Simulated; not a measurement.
**Na_i (void) in CaO (Fm-3m), charge 0**

Wanted: the geometry of Na_i (void) at charge 0 in CaO (Fm-3m), and the states that it brings. We take a cell of 54 host atoms with 1 Na put in.

Calculated with an electronic-structure code; plane-wave PAW DFT, r2SCAN; relaxation and single points of a defect supercell.

### 1. The starting structure

The cell holds 55 atoms: 27 Ca, 27 O and 1 Na. Cell: a = 10.173 Å, b = 10.173 Å, c = 10.173 Å, α = 60.0°, β = 60.0°, γ = 60.0°. It derives from CaO (space group Fm-3m). Nearest the centre at fractional (0.083, 0.750, 0.750): Na55 at 0.00 Å, O54 at 2.08 Å, Ca17 at 2.08 Å, Ca5 at 2.08 Å, O16 at 2.08 Å, O12 at 2.08 Å, Ca13 at 2.08 Å, Ca35 at 2.08 Å.

Screening for the image-charge correction: ε∞ = 3.85, ε0 = 16.67, computed on the host (DFPT, PBEsol, on the r2SCAN cell), and a cell off the functional's own equilibrium shifts the ionic part.

The cell's shortest repeat is 10.2 Å.

Spin is on, and the cell's moment is fixed at 1 μB.

### 2. Relaxing the atoms, r2SCAN

Random displacements of about 0.05 Å break the site symmetry at the start, so that the relaxation can reach a distorted minimum if there is one. Forces are taken at one point at (¼, ¼, ¼). The electron count is odd, so at least one spin is unpaired; this run locks the moment at 1 μB.

Input file q0_M1.relax/input.yaml:

```yaml
crystal:
  lattice:
    - [0.0, 7.19307716, 7.19307716]
    - [7.19307716, 0.0, 7.19307716]
    - [7.19307716, 7.19307716, 0.0]
  atoms:
    - { symbol: Ca, position: [0.0, 0.0, 0.0] }
    - { symbol: O, position: [0.16666667, 0.16666667, 0.16666667] }
    - { symbol: Ca, position: [0.0, 0.0, 0.33333333] }
    - { symbol: O, position: [0.16666667, 0.16666667, 0.5] }
    - { symbol: Ca, position: [0.0, 0.0, 0.66666667] }
    - { symbol: O, position: [0.16666667, 0.16666667, 0.83333333] }
    - { symbol: Ca, position: [0.0, 0.33333333, 0.0] }
    - { symbol: O, position: [0.16666667, 0.5, 0.16666667] }
    - { symbol: Ca, position: [0.0, 0.33333333, 0.33333333] }
    - { symbol: O, position: [0.16666667, 0.5, 0.5] }
    - { symbol: Ca, position: [0.0, 0.33333333, 0.66666667] }
    - { symbol: O, position: [0.16666667, 0.5, 0.83333333] }
    - { symbol: Ca, position: [0.0, 0.66666667, 0.0] }
    - { symbol: O, position: [0.16666667, 0.83333333, 0.16666667] }
    - { symbol: Ca, position: [0.0, 0.66666667, 0.33333333] }
    - { symbol: O, position: [0.16666667, 0.83333333, 0.5] }
    - { symbol: Ca, position: [0.0, 0.66666667, 0.66666667] }
    - { symbol: O, position: [0.16666667, 0.83333333, 0.83333333] }
    - { symbol: Ca, position: [0.33333333, 0.0, 0.0] }
    - { symbol: O, position: [0.5, 0.16666667, 0.16666667] }
    - { symbol: Ca, position: [0.33333333, 0.0, 0.33333333] }
    - { symbol: O, position: [0.5, 0.16666667, 0.5] }
    - { symbol: Ca, position: [0.33333333, 0.0, 0.66666667] }
    - { symbol: O, position: [0.5, 0.16666667, 0.83333333] }
    - { symbol: Ca, position: [0.33333333, 0.33333333, 0.0] }
    - { symbol: O, position: [0.5, 0.5, 0.16666667] }
    - { symbol: Ca, position: [0.33333333, 0.33333333, 0.33333333] }
    - { symbol: O, position: [0.5, 0.5, 0.5] }
    - { symbol: Ca, position: [0.33333333, 0.33333333, 0.66666667] }
    - { symbol: O, position: [0.5, 0.5, 0.83333333] }
    - { symbol: Ca, position: [0.33333333, 0.66666667, 0.0] }
    - { symbol: O, position: [0.5, 0.83333333, 0.16666667] }
    - { symbol: Ca, position: [0.33333333, 0.66666667, 0.33333333] }
    - { symbol: O, position: [0.5, 0.83333333, 0.5] }
    - { symbol: Ca, position: [0.33333333, 0.66666667, 0.66666667] }
    - { symbol: O, position: [0.5, 0.83333333, 0.83333333] }
    - { symbol: Ca, position: [0.66666667, 0.0, 0.0] }
    - { symbol: O, position: [0.83333333, 0.16666667, 0.16666667] }
    - { symbol: Ca, position: [0.66666667, 0.0, 0.33333333] }
    - { symbol: O, position: [0.83333333, 0.16666667, 0.5] }
    - { symbol: Ca, position: [0.66666667, 0.0, 0.66666667] }
    - { symbol: O, position: [0.83333333, 0.16666667, 0.83333333] }
    - { symbol: Ca, position: [0.66666667, 0.33333333, 0.0] }
    - { symbol: O, position: [0.83333333, 0.5, 0.16666667] }
    - { symbol: Ca, position: [0.66666667, 0.33333333, 0.33333333] }
    - { symbol: O, position: [0.83333333, 0.5, 0.5] }
    - { symbol: Ca, position: [0.66666667, 0.33333333, 0.66666667] }
    - { symbol: O, position: [0.83333333, 0.5, 0.83333333] }
    - { symbol: Ca, position: [0.66666667, 0.66666667, 0.0] }
    - { symbol: O, position: [0.83333333, 0.83333333, 0.16666667] }
    - { symbol: Ca, position: [0.66666667, 0.66666667, 0.33333333] }
    - { symbol: O, position: [0.83333333, 0.83333333, 0.5] }
    - { symbol: Ca, position: [0.66666667, 0.66666667, 0.66666667] }
    - { symbol: O, position: [0.83333333, 0.83333333, 0.83333333] }
    - { symbol: Na, position: [0.083333, 0.75, 0.75] }
  host:
    repeats: [3, 3, 3]
    atoms:
      - { symbol: Ca, position: [0.0, 0.0, 0.0] }
      - { symbol: O, position: [0.5, 0.5, 0.5] }
basis:
  ecutwfc: 500
  xc_grid: 2
hamiltonian:
  xc: r2scan
  pseudopotentials: { kind: paw, paw: { folder: soft_1 } }
kpoints:
  mp_grid: { grid: [1, 1, 1], shift: [0.25, 0.25, 0.25] }
magnetization:
  spin_polarized: true
  initial_magnetization: 1
  spin_locking: { lock_magnetization: hard }
scf:
  occupations: { method: fixed }
  max_iter: 60
output:
  forces: true
  charged_corrections:
    epsilon: 3.85
    static_epsilon: 16.67
    defect_position: [0.083333, 0.75, 0.75]
relax:
  f_tol: 0.02
  max_steps: 80
  random_displacement: { amplitude: 0.05, seed: 924 }
checkpoint:
  write: "../q0_M1.relax.run"
  compress: false
  write_wavefunctions: true
  write_every: 100000
```

Command:

```sh
> dft run input.yaml --threads 4 --pin off --max-ram 7536MiB --backend cpu --events-out ev --progress --plain --runs-dir out
```

Numbers of over 12 decimals in the logs are rounded to 6 here.

What it wrote:

```text
[... repeated set-up lines and file paths are left out, and long positions are rounded to six places ...]
Warning: This run holds its total moment fixed (magnetization.spin_locking.lock_magnetization: hard) and mixes its density by anderson or broyden (scf.mixing.algorithm, typed or taken by auto). [...]
Engine: dft, aarch64-unknown-linux-gnu
Pseudopotentials: kind: paw
Pseudopotential: Ca, paw, valence charge 10, recommended cutoff 500 eV (meta_gga), soft_1/Ca.paw
Pseudopotential: O, paw, valence charge 6, recommended cutoff 500 eV (meta_gga), soft_1/O.paw
Pseudopotential: Na, paw, valence charge 9, recommended cutoff 500 eV (meta_gga), soft_1/Na.paw
Functional definition: r2SCAN
  parameter k0 = 0.174
  parameter k1 = 0.065
  parameter a1 = 4.9479
  exchange = r2scan_x(k0 = k0, k1 = k1, a1 = a1)
  correlation = r2scan_c
Crystal: 55 atoms, lattice volume = 744.345 Å³
Basis set: ecut = 500 eV, 18883 PW (Γ), exchange–correlation on 150×150×150 points (8 copies of the dense FFT grid, shifted against one another)
Bands: 276, of which v1, the nominal top of the filled ones, is band 221 counted from 1 (220 counted from 0)
Symmetry: 1 space group operations
k-points: 1
Non-local potential: Ca, projectors of the file, l = 0: 3, l = 1: 2, l = 2: 2
Non-local potential: O, projectors of the file, l = 0: 2, l = 1: 2, l = 2: 1
Non-local potential: Na, projectors of the file, l = 0: 3, l = 1: 2, l = 2: 1
PAW form: soft (Blöchl's): semilocal exchange-correlation on the pseudo side does not see the compensation charge
PAW frozen core: Ca, regenerated for the run's functional (the file was generated under x = pbe(κ = 0.804, μ = 0.219515), c = pbe(β = 0.066725))
PAW frozen core: O, regenerated for the run's functional (the file was generated under x = pbe(κ = 0.804, μ = 0.219515), c = pbe(β = 0.066725))
PAW frozen core: Na, regenerated for the run's functional (the file was generated under x = pbe(κ = 0.804, μ = 0.219515), c = pbe(β = 0.066725))
PAW one-centre angular grid: Ca, 302 points (default); XC on 160 Gauss nodes
PAW one-centre angular grid: O, 302 points (default); XC on 160 Gauss nodes
PAW one-centre angular grid: Na, 302 points (default); XC on 317 of its mesh's 2451 points in the sphere
Initial density: superposition of atomic densities (chi_scale 0.1, normalization cell, long waves kept (reshape's long-wave potential 0.21 eV rms))
Starting moments: Σ|m| = 1 μB on 55 of 55 sites
Initial wavefunctions: pseudopotential atomic-orbital guess
Functional: x = r2scan, c = r2scan; τ floored in thin density (d = 2e-4 eV/Å³)
SCF iter   1: F=—  HF=-66125.863120 eV  |F-HF|=—  |Δ(HF+E_count)|=         —  Δρ=4.60e-2 (↑4.60e-2 ↓4.53e-2)  dr2=5.81e1  dr2_τ=3.44e-1  dr2_m=1.95e-2  M=1.000 μB ∫|m|=1.011 μB  β_m=1.20  ethr=3.10e-3  ⟨swp⟩=11.0  Hψ=2943  notcnv=0  defer=102
preconditioner: auto → Resta (q_TF=auto, 2.500 Å⁻¹)  ε∞=3.1  [insulator: Δε(μ)=0.049 eV  Ē_g=18.192 eV  n_scr=180 (ndim 8)  ℏωp=26.4 eV  f_vac=0.000  ε∞_Penn≈3.1]
spin=Collinear: Resta preconditioning applied to the charge; magnetization (m = ρ↑ − ρ↓) channel mixes plain (no charge-response kernel on spin).
SCF iter   2: F=—  HF=-66119.160376 eV  |F-HF|=—  |Δ(HF+E_count)|=    6.70e0  Δρ=1.93e-2 (↑1.93e-2 ↓1.93e-2)  dr2=1.22e1  dr2_τ=2.32e-1  dr2_m=1.76e-3  M=1.000 μB ∫|m|=1.053 μB  β_m=1.20  ethr=3.10e-3  ⟨swp⟩=4.5  Hψ=1096  notcnv=0  defer=106  κ⁻¹=1.0e0(r=1)
SCF iter   3: F=—  HF=-66118.683076 eV  |F-HF|=—  |Δ(HF+E_count)|=   4.77e-1  Δρ=1.19e-2 (↑1.19e-2 ↓1.19e-2)  dr2=4.87e0  dr2_τ=5.12e-2  dr2_m=5.49e-4  M=1.000 μB ∫|m|=1.075 μB  β_m=1.20  ethr=2.76e-3  ⟨swp⟩=4.0  Hψ=1015  notcnv=0  defer=106  κ⁻¹=3.8e-2(r=2)
SCF iter   4: F=—  HF=-66119.862764 eV  |F-HF|=—  |Δ(HF+E_count)|=    1.18e0  Δρ=4.81e-3 (↑4.78e-3 ↓4.81e-3)  dr2=6.18e-1  dr2_τ=9.25e-3  dr2_m=4.42e-4  M=1.000 μB ∫|m|=1.106 μB  β_m=1.20  ethr=1.10e-3  ⟨swp⟩=4.5  Hψ=900  notcnv=0  defer=107  κ⁻¹=7.1e-3(r=3)
SCF iter   5: F=—  HF=-66120.032470 eV  |F-HF|=—  |Δ(HF+E_count)|=   1.70e-1  Δρ=2.85e-3 (↑2.85e-3 ↓2.85e-3)  dr2=1.46e-1  dr2_τ=3.51e-3  dr2_m=1.24e-4  M=1.000 μB ∫|m|=1.121 μB  β_m=1.20  ethr=1.40e-4  ⟨swp⟩=4.0  Hψ=1036  notcnv=0  defer=107  κ⁻¹=1.0e-3(r=4)
SCF iter   6: F=—  HF=-66120.073197 eV  |F-HF|=—  |Δ(HF+E_count)|=   4.07e-2  Δρ=7.18e-4 (↑7.14e-4 ↓7.18e-4)  dr2=1.04e-2  dr2_τ=2.19e-4  dr2_m=9.83e-5  M=1.000 μB ∫|m|=1.122 μB  β_m=1.20  ethr=3.30e-5  ⟨swp⟩=4.5  Hψ=908  notcnv=0  defer=108  κ⁻¹=1.1e-4(r=5)
SCF iter   7: F=—  HF=-66120.076775 eV  |F-HF|=—  |Δ(HF+E_count)|=   3.58e-3  Δρ=3.23e-4 (↑3.12e-4 ↓3.23e-4)  dr2=2.18e-3  dr2_τ=5.84e-5  dr2_m=1.93e-5  M=1.000 μB ∫|m|=1.119 μB  β_m=1.20  ethr=2.36e-6  ⟨swp⟩=3.0  Hψ=730  notcnv=0  defer=107  κ⁻¹=4.0e-5(r=6)
SCF iter   8: F=—  HF=-66120.079793 eV  |F-HF|=—  |Δ(HF+E_count)|=   3.02e-3  Δρ=1.62e-4 (↑1.49e-4 ↓1.62e-4)  dr2=3.03e-4  dr2_τ=1.61e-5  dr2_m=1.03e-5  M=1.000 μB ∫|m|=1.117 μB  β_m=1.20  ethr=4.95e-7  ⟨swp⟩=3.5  Hψ=1000  notcnv=0  defer=107  κ⁻¹=1.0e-5(r=7)
SCF iter   9: F=—  HF=-66120.080128 eV  |F-HF|=—  |Δ(HF+E_count)|=   3.35e-4  Δρ=8.95e-5 (↑8.95e-5 ↓8.94e-5)  dr2=1.00e-4  dr2_τ=5.25e-6  dr2_m=4.35e-7  M=1.000 μB ∫|m|=1.116 μB  β_m=1.20  ethr=6.88e-8  ⟨swp⟩=2.0  Hψ=893  notcnv=0  defer=107  κ⁻¹=9.9e-7(r=8)
SCF iter  10: F=—  HF=-66120.080217 eV  |F-HF|=—  |Δ(HF+E_count)|=   8.94e-5  Δρ=4.00e-5 (↑3.88e-5 ↓4.00e-5)  dr2=1.74e-5  dr2_τ=9.51e-7  dr2_m=2.70e-7  M=1.000 μB ∫|m|=1.115 μB  β_m=1.20  ethr=2.27e-8  ⟨swp⟩=2.5  Hψ=885  notcnv=0  defer=107  κ⁻¹=1.9e-6(r=8)
SCF iter  11: F=—  HF=-66120.080236 eV  |F-HF|=—  |Δ(HF+E_count)|=   1.91e-5  Δρ=1.11e-5 (↑1.11e-5 ↓1.10e-5)  dr2=1.84e-6  dr2_τ=6.12e-8  dr2_m=1.38e-7  M=1.000 μB ∫|m|=1.115 μB  β_m=1.20  ethr=2.27e-9  ⟨swp⟩=4.5  Hψ=1445  notcnv=0  κ⁻¹=7.9e-7(r=8)
SCF iter  12: F=-66120.080238 eV  HF=-66120.080238 eV  |F-HF|=1.23e-7  |Δ(HF+E_count)|=   1.62e-6  Δρ=5.17e-6 (↑5.17e-6 ↓4.34e-6)  dr2=6.18e-7  dr2_τ=8.58e-9  dr2_m=2.09e-8  M=1.000 μB ∫|m|=1.115 μB  ethr=4.17e-10  ⟨swp⟩=4.0  Hψ=1232  notcnv=0
SCF 1 converged in 12 iterations: F = -66120.080238 eV  dr2 = 6.18e-7
  greatest PAW one-centre occupation: 1.002 electrons in one spin orbital (limit 2), on the Na atom at site 54 (counted from 0), in its partial waves of l = 0
relax step   1: F+E_penalty+E_count = -66120.08023792 eV  Δ(F+E_penalty+E_count) = +0.000e0 eV  max|allowed force component| = 4.013e0 eV/Å  Δτ_max = 0.0000 Å  (12 SCF iters, dr2 threshold 1.00e-5 eV, accepted)
[... the SCF cycles and remarks between the steps are left out from here to the last step ...]
[...]
relax step   7: F+E_penalty+E_count = -66123.26798928 eV  Δ(F+E_penalty+E_count) = -2.667e-3 eV  max|allowed force component| = 2.289e-2 eV/Å  Δτ_max = 0.0109 Å  (11 SCF iters, accepted)
relax step   8: F+E_penalty+E_count = -66123.26813489 eV  Δ(F+E_penalty+E_count) = -1.456e-4 eV  max|allowed force component| = 8.144e-3 eV/Å  Δτ_max = 0.0022 Å  (7 SCF iters, accepted)
relax step   9: F+E_penalty+E_count = -66123.26819194 eV  Δ(F+E_penalty+E_count) = -5.704e-5 eV  max|allowed force component| = 5.182e-3 eV/Å  Δτ_max = 0.0015 Å  (6 SCF iters, accepted)
SCF iter   1: F=—  HF=-66123.266589 eV  |F-HF|=—  |Δ(HF+E_count)|=         —  Δρ=6.59e-5 (↑6.59e-5 ↓5.35e-5)  dr2=8.56e-5  dr2_τ=1.71e-4  dr2_m=2.68e-6  M=1.000 μB ∫|m|=1.127 μB  β_m=1.20  ethr=1.74e-7  ⟨swp⟩=4.5  Hψ=1202  notcnv=0  defer=107
SCF iter   2: F=—  HF=-66123.268240 eV  |F-HF|=—  |Δ(HF+E_count)|=   1.65e-3  Δρ=4.90e-5 (↑4.90e-5 ↓3.76e-5)  dr2=5.79e-5  dr2_τ=6.91e-7  dr2_m=6.59e-7  M=1.000 μB ∫|m|=1.127 μB  β_m=1.20  ethr=1.94e-8  ⟨swp⟩=2.0  Hψ=1031  notcnv=0  defer=106  κ⁻¹=1.0e0(r=1)
SCF iter   3: F=—  HF=-66123.268239 eV  |F-HF|=—  |Δ(HF+E_count)|=   1.55e-6  Δρ=3.46e-5 (↑3.46e-5 ↓3.00e-5)  dr2=3.66e-5  dr2_τ=2.84e-7  dr2_m=7.02e-8  M=1.000 μB ∫|m|=1.127 μB  β_m=1.20  ethr=1.31e-8  ⟨swp⟩=3.0  Hψ=898  notcnv=0  defer=106  κ⁻¹=2.8e-2(r=2)
SCF iter   4: F=—  HF=-66123.268236 eV  |F-HF|=—  |Δ(HF+E_count)|=   2.74e-6  Δρ=1.81e-5 (↑1.18e-5 ↓1.81e-5)  dr2=8.24e-6  dr2_τ=6.90e-8  dr2_m=1.04e-7  M=1.000 μB ∫|m|=1.127 μB  β_m=1.20  ethr=8.30e-9  ⟨swp⟩=2.0  Hψ=896  notcnv=0  defer=106  κ⁻¹=6.1e-3(r=3)
SCF iter   5: F=—  HF=-66123.268238 eV  |F-HF|=—  |Δ(HF+E_count)|=   1.80e-6  Δρ=4.28e-6 (↑4.25e-6 ↓4.28e-6)  dr2=4.73e-7  dr2_τ=8.28e-9  dr2_m=2.97e-9  M=1.000 μB ∫|m|=1.127 μB  β_m=1.20  ethr=1.87e-9  ⟨swp⟩=2.0  Hψ=859  notcnv=0  defer=106  κ⁻¹=5.2e-4(r=4)
SCF iter   6: F=—  HF=-66123.268238 eV  |F-HF|=—  |Δ(HF+E_count)|=   1.88e-8  Δρ=2.31e-6 (↑2.22e-6 ↓2.31e-6)  dr2=1.32e-7  dr2_τ=1.83e-9  dr2_m=2.00e-9  M=1.000 μB ∫|m|=1.127 μB  β_m=1.20  ethr=1.07e-10  ⟨swp⟩=2.0  Hψ=864  notcnv=0  defer=106  κ⁻¹=1.8e-4(r=5)
SCF iter   7: F=—  HF=-66123.268238 eV  |F-HF|=—  |Δ(HF+E_count)|=   3.96e-8  Δρ=1.09e-6 (↑1.09e-6 ↓1.02e-6)  dr2=2.35e-8  dr2_τ=3.97e-10  dr2_m=1.71e-9  M=1.000 μB ∫|m|=1.127 μB  β_m=1.20  ethr=2.27e-11  ⟨swp⟩=3.0  Hψ=1440  notcnv=0  κ⁻¹=9.2e-5(r=6)
SCF iter   8: F=-66123.268238 eV  HF=-66123.268238 eV  |F-HF|=9.31e-10  |Δ(HF+E_count)|=   1.99e-8  Δρ=5.17e-7 (↑5.10e-7 ↓5.17e-7)  dr2=4.52e-9  dr2_τ=1.25e-10  dr2_m=1.51e-10  M=1.000 μB ∫|m|=1.127 μB  ethr=5.32e-12  ⟨swp⟩=3.0  Hψ=1243  notcnv=0
SCF 10 converged in 8 iterations: F = -66123.268238 eV  dr2 = 4.52e-9
relax step  10: F+E_penalty+E_count = -66123.26823803 eV  Δ(F+E_penalty+E_count) = -4.609e-5 eV  max|allowed force component| = 4.007e-3 eV/Å  Δτ_max = 0.0022 Å  (8 SCF iters, accepted)
NSCF: frozen V_eff on 1 k-points
the band table was solved once a step of the walk had ended and its energy, with any forces and stress, was formed, with the checks that follow a solve (2520 applications of the Hamiltonian). They found nothing against the state; [...]
iter 1 solved again at ethr=1.03e-12 eV; its pass at ethr=3.10e-3 eV (dr2=4.54e-9 eV) is discarded
SCF iter   1: F=—  HF=-66123.268238 eV  |F-HF|=—  |Δ(HF+E_count)|=         —  Δρ=5.18e-7 (↑5.10e-7 ↓5.18e-7)  dr2=4.52e-9  dr2_τ=1.25e-10  dr2_m=1.54e-10  M=1.000 μB ∫|m|=1.127 μB  β_m=1.20  ethr=1.03e-12  ⟨swp⟩=2.0  Hψ=1969  notcnv=0
SCF iter   2: F=-66123.268238 eV  HF=-66123.268238 eV  |F-HF|=6.84e-10  |Δ(HF+E_count)|=   1.11e-9  Δρ=4.17e-7 (↑4.17e-7 ↓3.56e-7)  dr2=3.57e-9  dr2_τ=6.33e-11  dr2_m=4.11e-11  M=1.000 μB ∫|m|=1.127 μB  ethr=1.02e-12  ⟨swp⟩=2.0  Hψ=999  notcnv=0
SCF 11 converged in 2 iterations: F = -66123.268238 eV  dr2 = 3.57e-9
NSCF: frozen V_eff on 1 k-points
the band table was solved once a step of the walk had ended and its energy, with any forces and stress, was formed, with the checks that follow a solve (1750 applications of the Hamiltonian). They found nothing against the state; [...]
SCF converged after 2 iterations
Stability not checked: this state was not tested for a lower state beside it, because the mixer in use, unlike msr1, does not test its closes by its own steps (another_mixer; see scf.mixing.algorithm and scf.lower_state_search)
Magnetization: 1.0000 μB (221.0000 up, 220.0000 down)
Absolute magnetization: 1.1285 μB (∫|ρ↑−ρ↓|, with the PAW one-centre terms)
Spin contamination: 0.0003 ħ² per cell (⟨S²⟩ above its minimum at these occupations)
Per-site moments (μB) at R_I (Å): [(0.012089, 0.981746), (-0.00110216, 0.985847), (0.013422, 0.984873), [... 52 left out ...]
Free energy (F): -66123.268238 eV
Harris-Foulkes:  -66123.268238 eV  (|F-HF|=6.84e-10)
Internal energy: -66123.268238 eV  (E = F + TS)
E sigma→0 (E₀):  -66123.268238 eV
Fermi energy:    12.194118 (↑ 12.194118, ↓ 7.477177) eV
--- Per-component energies (eV) ---
  E_band       = -3145.581689
  E_kinetic    = 11659.415124
  E_local      = -25253.259676  (includes V_loc(G=0)·N_el)
  E_nonlocal   = 4098.551828
  E_hartree    = 8417.684458
  E_xc         = -5445.514115
  E_vxc        = -7755.915224  (∫ρ·V_xc dr)
  E_paw        = -28266.623840  (= ΣΔE_a)
  E_vpaw       = -3206.408713  (= ΣTr[D̂ρ^β])
  E_aug_tail   = 0.007084  (compensation charges beyond the density's cutoff)
  E_vtau       = 476.658989  (kinetic-family band-sum trace: ∫τ·v_τ [+ j·A + Jᵃ·Aᵃ] dr)
  E_ewald      = -31326.682455
  E_core_change = -6.846647  (= ΣΔE_core)
  E_smearing   = -0.000000  (= −TS)
  E_closure    = 0.000000  (closes the sum)
  Σ components = -66123.268238   (vs F -66123.268238, Δ=0.00e0)
--- Forces (eV/Å), atoms counted from 1 ---
  atom   1  Ca     0.00052690     0.00029434     0.00041249
  atom   2  O     -0.00060562    -0.00205949     0.00171736
  [... 2 atoms left out ...]
  atom   5  Ca    -0.00211570    -0.00081760     0.00146060
  [... 6 atoms left out ...]
  atom  12  O     -0.00120740    -0.00008738    -0.00052294
  atom  13  Ca     0.00290359    -0.00186398     0.00076456
  [... 2 atoms left out ...]
  atom  16  O     -0.00038718    -0.00143533     0.00036398
  atom  17  Ca    -0.00090594    -0.00054030     0.00199606
  atom  18  O      0.00058983     0.00063242     0.00159287
  [... 16 atoms left out ...]
  atom  35  Ca    -0.00082426     0.00048556    -0.00114219
  [... 12 atoms left out ...]
  atom  48  O     -0.00083406     0.00096923     0.00061221
  [... 5 atoms left out ...]
  atom  54  O     -0.00051271    -0.00202927     0.00043033
  atom  55  Na    -0.00041056     0.00002284    -0.00323383
  max |Σ_I F_I| component: 4.19e-2 eV/Å
--- Band table (eV) ---
  k-point 0 ↑: bands = ["-45.5034", "-31.7108", "-31.6942", "-31.6906", [... 268 left out ...] "15.9871", "16.0093", "16.0783", "16.0947"]
  k-point 0 ↓: bands = ["-45.5022", "-31.6785", "-31.6691", "-31.6656", [... 268 left out ...] "16.0350", "16.0401", "16.1197", "16.1228"]
--- Relaxed structure (10 steps of the walk, 9 accepted, 0 SCFs on fresh bases) ---
  F+E_penalty+E_count = -66123.26823803 eV   max|allowed force component| = 4.007e-3 eV/Å
  atoms:
    - { symbol: Ca, position: [0.000505, 0.000671, -0.000232] }
    - { symbol: O, position: [0.166606, 0.167222, 0.166313] }
    [... 2 atoms left out ...]
    - { symbol: Ca, position: [-0.010499, 0.033434, 0.654195] }
    [... 6 atoms left out ...]
    - { symbol: O, position: [0.168455, 0.496886, 0.833467] }
    - { symbol: Ca, position: [-0.011683, 0.654993, 0.034486] }
    [... 2 atoms left out ...]
    - { symbol: O, position: [0.167141, 0.834134, 0.497511] }
    - { symbol: Ca, position: [-0.010380, 0.656619, 0.654617] }
    - { symbol: O, position: [0.167937, 0.835062, 0.834517] }
    [... 16 atoms left out ...]
    - { symbol: Ca, position: [0.366207, 0.656774, 0.654086] }
    [... 12 atoms left out ...]
    - { symbol: O, position: [0.832894, 0.500124, 0.831080] }
    [... 5 atoms left out ...]
    - { symbol: O, position: [0.829638, 0.835585, 0.833562] }
    - { symbol: Na, position: [0.082774, 0.750108, 0.751475] }
```

Elapsed: 6.3 min, on 4 threads of Arm Neoverse V1, shared host; peak memory 3.3 GiB; 25 min of CPU time.

Relaxation path:

```tsv
step	energy less that of the first step (eV)	largest force component (eV/Å)
1	0.0000	4.0132
2	-2.5777	1.2289
3	-3.0873	0.4591
4	-3.1800	0.1421
5	-3.1851	0.0840
6	-3.1811	0.0790
7	-3.1878	0.0229
8	-3.1879	0.0081
9	-3.1880	0.0052
10	-3.1880	0.0040
```

Relaxation step 6 was tried and not accepted.

The atoms that moved most (Å, from the sites as typed, ahead of the random displacement, the mean shift of all atoms taken out):

```tsv
atom	dx	dy	dz	length
Ca13	0.165	0.168	-0.172	0.291
Ca5	0.152	-0.161	0.161	0.274
Ca35	-0.161	0.150	0.162	0.273
Ca17	-0.158	-0.158	-0.150	0.269
O18	0.022	0.021	0.018	0.036
O54	0.019	-0.021	-0.014	0.032
O12	-0.020	0.018	-0.013	0.030
O44	0.012	0.011	-0.022	0.027
```

The largest force component ends at 0.0040 eV/Å, within the tolerance of 0.02 eV/Å. The energy fell by 3.19 eV, counted from the randomly displaced start.

Neighbours of Na55 at the end:

```tsv
atom	distance (Å)
O54	2.103
O18	2.103
O12	2.103
O16	2.109
Ca13	2.351
Ca5	2.353
Ca35	2.354
Ca17	2.355
```

[end of part 1 of 2]

[Logs are printed without paths, hosts, clocks, repeated set-up lines and the standing remarks that a program may print on its own settings, such as how far it seeks lower states.]

[Hosts, paths, dates, database ids (printed as entryN), source tags and the programs' standing remarks are cut or masked in the printed files.]

[A defect's name tells the site on which it was built; relaxed atoms can leave that site.]

[For some hosts the program warned that the k-mesh of the response run may be too coarse for force constants and the static dielectric constant; such warnings are not shown here.]
